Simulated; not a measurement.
# Preparing MnGa2S4 (I-4) as a host crystal, part 2 of 4

Aim: the runs on the perfect crystal MnGa2S4 (I-4) that a defect calculation needs first.

Plane-wave PAW DFPT, PBEsol+U; dielectric tensors, Born charges and zone-centre modes of the host; PAW set soft_1 (the session's first sound run).

So far. Step 2 (Dielectric tensors of the host): The principal values of the electronic dielectric tensor are 5.86, 5.86 and 5.97. The principal values of the static dielectric tensor are 8.61, 8.61 and 9.25.

## 3. Defect free supercell relaxed in its symmetry

This cell, the one that will hold the defects, is built from the relaxed host. Its coarser k-points can move the atoms a little, so it is relaxed from the symmetric sites, as the reference for the test of stability.

This step: plane-wave PAW DFT, PBEsol+U; relaxation of the defect-free supercell in its symmetry; PAW set soft_1.

System of this step: MnGa2S4 (I-4). The cell holds 56 atoms: 8 Mn, 16 Ga and 32 S. Cell: a = 12.783 Å, b = 12.783 Å, c = 12.783 Å, α = 129.6°, β = 129.6°, γ = 74.1°.

The input, pristine.symmetric/input.yaml:

```yaml
crystal:
  lattice:
    - [-5.4469502436, 5.4469502436, 10.2012598092]
    - [5.4469502436, -5.4469502436, 10.2012598092]
    - [5.4469502436, 5.4469502436, -10.2012598092]
  atoms:
    - { symbol: Mn, position: [0.125, 0.375, 0.25], spin: 5.0 }
    - { symbol: Ga, position: [0.375, 0.125, 0.25] }
    - { symbol: Ga, position: [0.25, 0.25, 0.0] }
    - { symbol: S, position: [0.1873730809, 0.440852542, 0.0123308791] }
    - { symbol: S, position: [0.059147458, 0.0714783372, 0.246520539] }
    - { symbol: S, position: [0.3249577982, 0.3126269191, 0.253479461] }
    - { symbol: S, position: [0.4285216628, 0.1750422018, 0.4876691209] }
    - { symbol: Mn, position: [0.125, 0.375, 0.75], spin: 5.0 }
    - { symbol: Ga, position: [0.375, 0.125, 0.75] }
    - { symbol: Ga, position: [0.25, 0.25, 0.5] }
    - { symbol: S, position: [0.1873730809, 0.440852542, 0.5123308791] }
    - { symbol: S, position: [0.059147458, 0.0714783372, 0.746520539] }
    - { symbol: S, position: [0.3249577982, 0.3126269191, 0.753479461] }
    - { symbol: S, position: [0.4285216628, 0.1750422018, 0.9876691209] }
    - { symbol: Mn, position: [0.125, 0.875, 0.25], spin: 5.0 }
    - { symbol: Ga, position: [0.375, 0.625, 0.25] }
    - { symbol: Ga, position: [0.25, 0.75, 0.0] }
    - { symbol: S, position: [0.1873730809, 0.940852542, 0.0123308791] }
    - { symbol: S, position: [0.059147458, 0.5714783372, 0.246520539] }
    - { symbol: S, position: [0.3249577982, 0.8126269191, 0.253479461] }
    - { symbol: S, position: [0.4285216628, 0.6750422018, 0.4876691209] }
    - { symbol: Mn, position: [0.125, 0.875, 0.75], spin: 5.0 }
    - { symbol: Ga, position: [0.375, 0.625, 0.75] }
    - { symbol: Ga, position: [0.25, 0.75, 0.5] }
    - { symbol: S, position: [0.1873730809, 0.940852542, 0.5123308791] }
    - { symbol: S, position: [0.059147458, 0.5714783372, 0.746520539] }
    - { symbol: S, position: [0.3249577982, 0.8126269191, 0.753479461] }
    - { symbol: S, position: [0.4285216628, 0.6750422018, 0.9876691209] }
    - { symbol: Mn, position: [0.625, 0.375, 0.25], spin: 5.0 }
    - { symbol: Ga, position: [0.875, 0.125, 0.25] }
    - { symbol: Ga, position: [0.75, 0.25, 0.0] }
    - { symbol: S, position: [0.6873730809, 0.440852542, 0.0123308791] }
    - { symbol: S, position: [0.559147458, 0.0714783372, 0.246520539] }
    - { symbol: S, position: [0.8249577982, 0.3126269191, 0.253479461] }
    - { symbol: S, position: [0.9285216628, 0.1750422018, 0.4876691209] }
    - { symbol: Mn, position: [0.625, 0.375, 0.75], spin: 5.0 }
    - { symbol: Ga, position: [0.875, 0.125, 0.75] }
    - { symbol: Ga, position: [0.75, 0.25, 0.5] }
    - { symbol: S, position: [0.6873730809, 0.440852542, 0.5123308791] }
    - { symbol: S, position: [0.559147458, 0.0714783372, 0.746520539] }
    - { symbol: S, position: [0.8249577982, 0.3126269191, 0.753479461] }
    - { symbol: S, position: [0.9285216628, 0.1750422018, 0.9876691209] }
    - { symbol: Mn, position: [0.625, 0.875, 0.25], spin: 5.0 }
    - { symbol: Ga, position: [0.875, 0.625, 0.25] }
    - { symbol: Ga, position: [0.75, 0.75, 0.0] }
    - { symbol: S, position: [0.6873730809, 0.940852542, 0.0123308791] }
    - { symbol: S, position: [0.559147458, 0.5714783372, 0.246520539] }
    - { symbol: S, position: [0.8249577982, 0.8126269191, 0.253479461] }
    - { symbol: S, position: [0.9285216628, 0.6750422018, 0.4876691209] }
    - { symbol: Mn, position: [0.625, 0.875, 0.75], spin: 5.0 }
    - { symbol: Ga, position: [0.875, 0.625, 0.75] }
    - { symbol: Ga, position: [0.75, 0.75, 0.5] }
    - { symbol: S, position: [0.6873730809, 0.940852542, 0.5123308791] }
    - { symbol: S, position: [0.559147458, 0.5714783372, 0.746520539] }
    - { symbol: S, position: [0.8249577982, 0.8126269191, 0.753479461] }
    - { symbol: S, position: [0.9285216628, 0.6750422018, 0.9876691209] }
magnetization:
  spin_polarized: true
  initial_magnetization: 40
  spin_locking: { lock_magnetization: hard }
basis:
  ecutwfc: 420
  xc_grid: 2
hamiltonian:
  xc: pbesol
  hubbard:
    sites: [{ species: Mn, l: d, u_eff: 4.0 }]
    projectors: ortho-atomic
  pseudopotentials: { kind: paw, paw: { folder: soft_1 }, xc_functional: pbe }
kpoints:
  mp_grid: { grid: [1, 1, 1] }
scf:
  occupations: { method: fermi_dirac, width: 0.01 }
  max_iter: 100
  lower_state_search: "off"
output:
  forces: true
relax:
  f_tol: 0.015
  max_steps: 60
  escape_saddle: false
checkpoint:
  write: "../pristine.symmetric.run"
  compress: false
  write_wavefunctions: false
  write_every: 100000
```

The run is started by

```console
$ dft run input.yaml --threads 4 --pin off --max-ram 9420MiB --backend cpu --events-out ev --progress --plain --runs-dir out
```

Numbers of over 12 decimals in the logs are rounded to 6 here.

Log:

```text
[...]
Crystal: 56 atoms, lattice volume = 1210.656 Å³
Basis set: ecut = 420 eV, 23695 PW (Γ), exchange–correlation on 180×180×180 points (8 copies of the dense FFT grid, shifted against one another)
Bands: 336, of which v1, the nominal top of the filled ones, is band 260 counted from 1 (259 counted from 0)
Symmetry: 32 space group operations
[...]
k-points: 1
[...]
Starting moments: Σ|m| = 40 μB on 8 of 56 sites
[...]
SCF iter   1: F=—  HF=-119188.801913 eV  |F-HF|=—  |Δ(HF+E_count)|=         —  Δρ=2.82e-2 (↑1.86e-2 ↓2.82e-2)  dr2=2.82e1  dr2_m=1.10e0  M=40.000 μB ∫|m|=40.111 μB  β_m=0.30  ethr=3.10e-3  ⟨swp⟩=6.5  Hψ=2720  notcnv=0  defer=32
[...]
SCF iter   9: F=-119186.120639 eV  HF=-119186.120638 eV  |F-HF|=1.33e-6  |Δ(HF+E_count)|=   4.81e-5  Δρ=7.98e-6 (↑7.98e-6 ↓6.39e-6)  dr2=2.63e-6  dr2_m=2.67e-8  M=40.000 μB ∫|m|=40.658 μB  ethr=1.08e-9  ⟨swp⟩=2.5  Hψ=2238  notcnv=0
SCF 1 converged in 9 iterations: F = -119186.120639 eV  dr2 = 2.63e-6
[...]
relax step   1: F+E_penalty+E_count = -119186.12063892 eV  Δ(F+E_penalty+E_count) = +0.000e0 eV  max|allowed force component| = 3.108e-2 eV/Å  Δτ_max = 0.0000 Å  (9 SCF iters, dr2 threshold 5.63e-6 eV, accepted)
[...]
SCF iter   6: F=-119186.123952 eV  HF=-119186.123952 eV  |F-HF|=8.24e-9  |Δ(HF+E_count)|=   9.90e-8  Δρ=9.01e-7 (↑9.01e-7 ↓7.96e-7)  dr2=3.65e-8  dr2_m=2.61e-10  M=40.000 μB ∫|m|=40.657 μB  ethr=1.92e-11  ⟨swp⟩=4.0  Hψ=1726  notcnv=0
SCF 2 converged in 6 iterations: F = -119186.123952 eV  dr2 = 3.65e-8
relax step   2: F+E_penalty+E_count = -119186.12395178 eV  Δ(F+E_penalty+E_count) = -3.313e-3 eV  max|allowed force component| = 1.043e-2 eV/Å  Δτ_max = 0.0043 Å  (6 SCF iters, accepted)
SCF converged after 6 iterations
Stability checked in part: among states of this total moment the steps that led to this state did not find it unstable. No probe was made; neither looks for a lower state of another moment (fixed_total_moment; see scf.lower_state_search)
Magnetization: 40.0000 μB (280.0000 up, 240.0000 down)
Absolute magnetization: 40.6469 μB (∫|ρ↑−ρ↓|, with the PAW one-centre terms)
[...]
Per-site moments (μB) at R_I (Å): [(4.306271, 1.006271), (0.011803, 0.942343), (0.012224, 0.941409), [... 53 left out ...]
Free energy (F): -119186.123952 eV
[...]
Internal energy: -119186.123952 eV  (E = F + TS)
E sigma→0 (E₀):  -119186.123952 eV
Fermi energy:    6.604693 (↑ 6.604693, ↓ 6.404554) eV
[...]
--- Forces (eV/Å), atoms counted from 1 ---
  atom   1  Mn     0.00000000     0.00000000     0.00000000
  atom   2  Ga    -0.00000000    -0.00000000    -0.00000000
  atom   3  Ga    -0.00000000     0.00000000     0.00000000
  atom   4  S     -0.00791309     0.01042579    -0.00079937
  atom   5  S      0.01042579     0.00791309     0.00079937
  atom   6  S     -0.01042579    -0.00791309     0.00079937
  atom   7  S      0.00791309    -0.01042579    -0.00079937
  atom   8  Mn     0.00000000     0.00000000    -0.00000000
  atom   9  Ga    -0.00000000    -0.00000000    -0.00000000
  atom  10  Ga    -0.00000000     0.00000000     0.00000000
  atom  11  S     -0.00791309     0.01042579    -0.00079937
  atom  12  S      0.01042579     0.00791309     0.00079937
  atom  13  S     -0.01042579    -0.00791309     0.00079937
  atom  14  S      0.00791309    -0.01042579    -0.00079937
  atom  15  Mn     0.00000000     0.00000000     0.00000000
  atom  16  Ga     0.00000000    -0.00000000    -0.00000000
  atom  17  Ga    -0.00000000     0.00000000     0.00000000
  atom  18  S     -0.00791309     0.01042579    -0.00079937
  atom  19  S      0.01042579     0.00791309     0.00079937
  atom  20  S     -0.01042579    -0.00791309     0.00079937
  atom  21  S      0.00791309    -0.01042579    -0.00079937
  atom  22  Mn     0.00000000     0.00000000    -0.00000000
  atom  23  Ga     0.00000000    -0.00000000    -0.00000000
  atom  24  Ga    -0.00000000     0.00000000     0.00000000
  atom  25  S     -0.00791309     0.01042579    -0.00079937
  atom  26  S      0.01042579     0.00791309     0.00079937
  atom  27  S     -0.01042579    -0.00791309     0.00079937
  atom  28  S      0.00791309    -0.01042579    -0.00079937
  atom  29  Mn     0.00000000     0.00000000    -0.00000000
  atom  30  Ga     0.00000000    -0.00000000    -0.00000000
  atom  31  Ga    -0.00000000     0.00000000    -0.00000000
  atom  32  S     -0.00791309     0.01042579    -0.00079937
  atom  33  S      0.01042579     0.00791309     0.00079937
  atom  34  S     -0.01042579    -0.00791309     0.00079937
  atom  35  S      0.00791309    -0.01042579    -0.00079937
  atom  36  Mn     0.00000000     0.00000000     0.00000000
  atom  37  Ga     0.00000000    -0.00000000    -0.00000000
  atom  38  Ga    -0.00000000     0.00000000     0.00000000
  atom  39  S     -0.00791309     0.01042579    -0.00079937
  atom  40  S      0.01042579     0.00791309     0.00079937
[...]
atom  45  Ga    -0.00000000     0.00000000     0.00000000
  atom  46  S     -0.00791309     0.01042579    -0.00079937
  atom  47  S      0.01042579     0.00791309     0.00079937
  atom  48  S     -0.01042579    -0.00791309     0.00079937
  atom  49  S      0.00791309    -0.01042579    -0.00079937
  atom  50  Mn     0.00000000     0.00000000     0.00000000
  atom  51  Ga    -0.00000000    -0.00000000    -0.00000000
  atom  52  Ga    -0.00000000     0.00000000     0.00000000
  atom  53  S     -0.00791309     0.01042579    -0.00079937
  atom  54  S      0.01042579     0.00791309     0.00079937
  atom  55  S     -0.01042579    -0.00791309     0.00079937
  atom  56  S      0.00791309    -0.01042579    -0.00079937
  max |Σ_I F_I| component: 2.08e-17 eV/Å
Occupation matrices written to <dir>
--- Relaxed structure (2 steps of the walk, 2 accepted, 0 SCFs on fresh bases) ---
  F+E_penalty+E_count = -119186.12395178 eV   max|allowed force component| = 1.043e-2 eV/Å
  atoms:
    - { symbol: Mn, position: [0.125, 0.375, 0.250000] }
    - { symbol: Ga, position: [0.375000, 0.125000, 0.250000] }
    - { symbol: Ga, position: [0.250000, 0.25, 0] }
    - { symbol: S, position: [0.187718, 0.440691, 0.012338] }
    - { symbol: S, position: [0.059309, 0.071647, 0.247027] }
    - { symbol: S, position: [0.324620, 0.312282, 0.252973] }
    - { symbol: S, position: [0.428353, 0.175380, 0.487662] }
    - { symbol: Mn, position: [0.125000, 0.375000, 0.750000] }
    - { symbol: Ga, position: [0.375000, 0.125, 0.75] }
    - { symbol: Ga, position: [0.250000, 0.250000, 0.500000] }
    - { symbol: S, position: [0.187718, 0.440691, 0.512338] }
    - { symbol: S, position: [0.059309, 0.071647, 0.747027] }
    - { symbol: S, position: [0.324620, 0.312282, 0.752973] }
    - { symbol: S, position: [0.428353, 0.175380, 0.987662] }
    - { symbol: Mn, position: [0.125000, 0.875, 0.250000] }
    - { symbol: Ga, position: [0.375000, 0.625, 0.250000] }
    - { symbol: Ga, position: [0.25, 0.75, 0.0] }
    - { symbol: S, position: [0.187718, 0.940691, 0.012338] }
    - { symbol: S, position: [0.059309, 0.571647, 0.247027] }
    - { symbol: S, position: [0.324620, 0.812282, 0.252973] }
    - { symbol: S, position: [0.428353, 0.675380, 0.487662] }
    - { symbol: Mn, position: [0.125, 0.875000, 0.750000] }
    - { symbol: Ga, position: [0.375000, 0.625, 0.750000] }
    - { symbol: Ga, position: [0.25, 0.75, 0.500000] }
    - { symbol: S, position: [0.187718, 0.940691, 0.512338] }
    - { symbol: S, position: [0.059309, 0.571647, 0.747027] }
    - { symbol: S, position: [0.324620, 0.812282, 0.752973] }
    - { symbol: S, position: [0.428353, 0.675380, 0.987662] }
    - { symbol: Mn, position: [0.625, 0.375, 0.250000] }
    - { symbol: Ga, position: [0.875, 0.125000, 0.250000] }
    - { symbol: Ga, position: [0.75, 0.25, 0.0] }
    - { symbol: S, position: [0.687718, 0.440691, 0.012338] }
    - { symbol: S, position: [0.559309, 0.071647, 0.247027] }
    - { symbol: S, position: [0.824620, 0.312282, 0.252973] }
    - { symbol: S, position: [0.928353, 0.175380, 0.487662] }
    - { symbol: Mn, position: [0.625, 0.375, 0.750000] }
    - { symbol: Ga, position: [0.875000, 0.125, 0.750000] }
    - { symbol: Ga, position: [0.75, 0.25, 0.500000] }
    - { symbol: S, position: [0.687718, 0.440691, 0.512338] }
    - { symbol: S, position: [0.559309, 0.071647, 0.747027] }
    - { symbol: S, position: [0.824620, 0.312282, 0.752973] }
    - { symbol: S, position: [0.928353, 0.175380, 0.987662] }
    - { symbol: Mn, position: [0.625, 0.875, 0.250000] }
    - { symbol: Ga, position: [0.875, 0.625, 0.250000] }
    - { symbol: Ga, position: [0.75, 0.75, 0] }
    - { symbol: S, position: [0.687718, 0.940691, 0.012338] }
    - { symbol: S, position: [0.559309, 0.571647, 0.247027] }
    - { symbol: S, position: [0.824620, 0.812282, 0.252973] }
    - { symbol: S, position: [0.928353, 0.675380, 0.487662] }
    - { symbol: Mn, position: [0.625, 0.875, 0.750000] }
    - { symbol: Ga, position: [0.875, 0.625, 0.750000] }
    - { symbol: Ga, position: [0.75, 0.75, 0.500000] }
    - { symbol: S, position: [0.687718, 0.940691, 0.512338] }
    - { symbol: S, position: [0.559309, 0.571647, 0.747027] }
    - { symbol: S, position: [0.824620, 0.812282, 0.752973] }
    - { symbol: S, position: [0.928353, 0.675380, 0.987662] }
```

Elapsed: 33 s, on 4 threads of Arm Neoverse V2, shared host; peak memory 2.6 GiB; 2.2 min of CPU time.

No atom moved by 0.005 Å in the relaxation.

This step gave:

* total moment: 40 μB
* integral of the absolute spin density: 40.65 μB
* spin contamination: 0.1479

Site moment by element, in μB:

```
element  atoms  mean  spread (r.m.s.)  least  largest
     Mn      8  4.31             0.00   4.31     4.31
     Ga     16  0.01             0.00   0.01     0.01
      S     32  0.01             0.00   0.01     0.01
```

The atoms farthest from the mean of their element:

```
atom         x, y, z (Å)  site moment (μB)
Ga51    2.72, 5.45, 7.65              0.01
 Ga9   2.72, 5.45, -2.55              0.01
Ga52   2.72, 2.72, 10.20              0.01
 Ga2    0.00, 2.72, 2.55              0.01
Ga24    5.45, 0.00, 5.10              0.01
Ga16    2.72, 0.00, 7.65              0.01
Ga31  -2.72, 2.72, 10.20              0.01
 Ga3    0.00, 0.00, 5.10              0.01
```

[end of part 2 of 4]

[Logs are printed without paths, hosts, clocks, repeated set-up lines and the standing remarks that a program may print on its own settings, such as how far it seeks lower states.]

[Hosts, paths, dates, database ids (printed as entryN), source tags and the programs' standing remarks are cut or masked in the printed files.]

[Runs of the host that timed out are not shown.]

[For some hosts the program warned that the k-mesh of the response run may be too coarse for force constants and the static dielectric constant; such warnings are not always shown.]
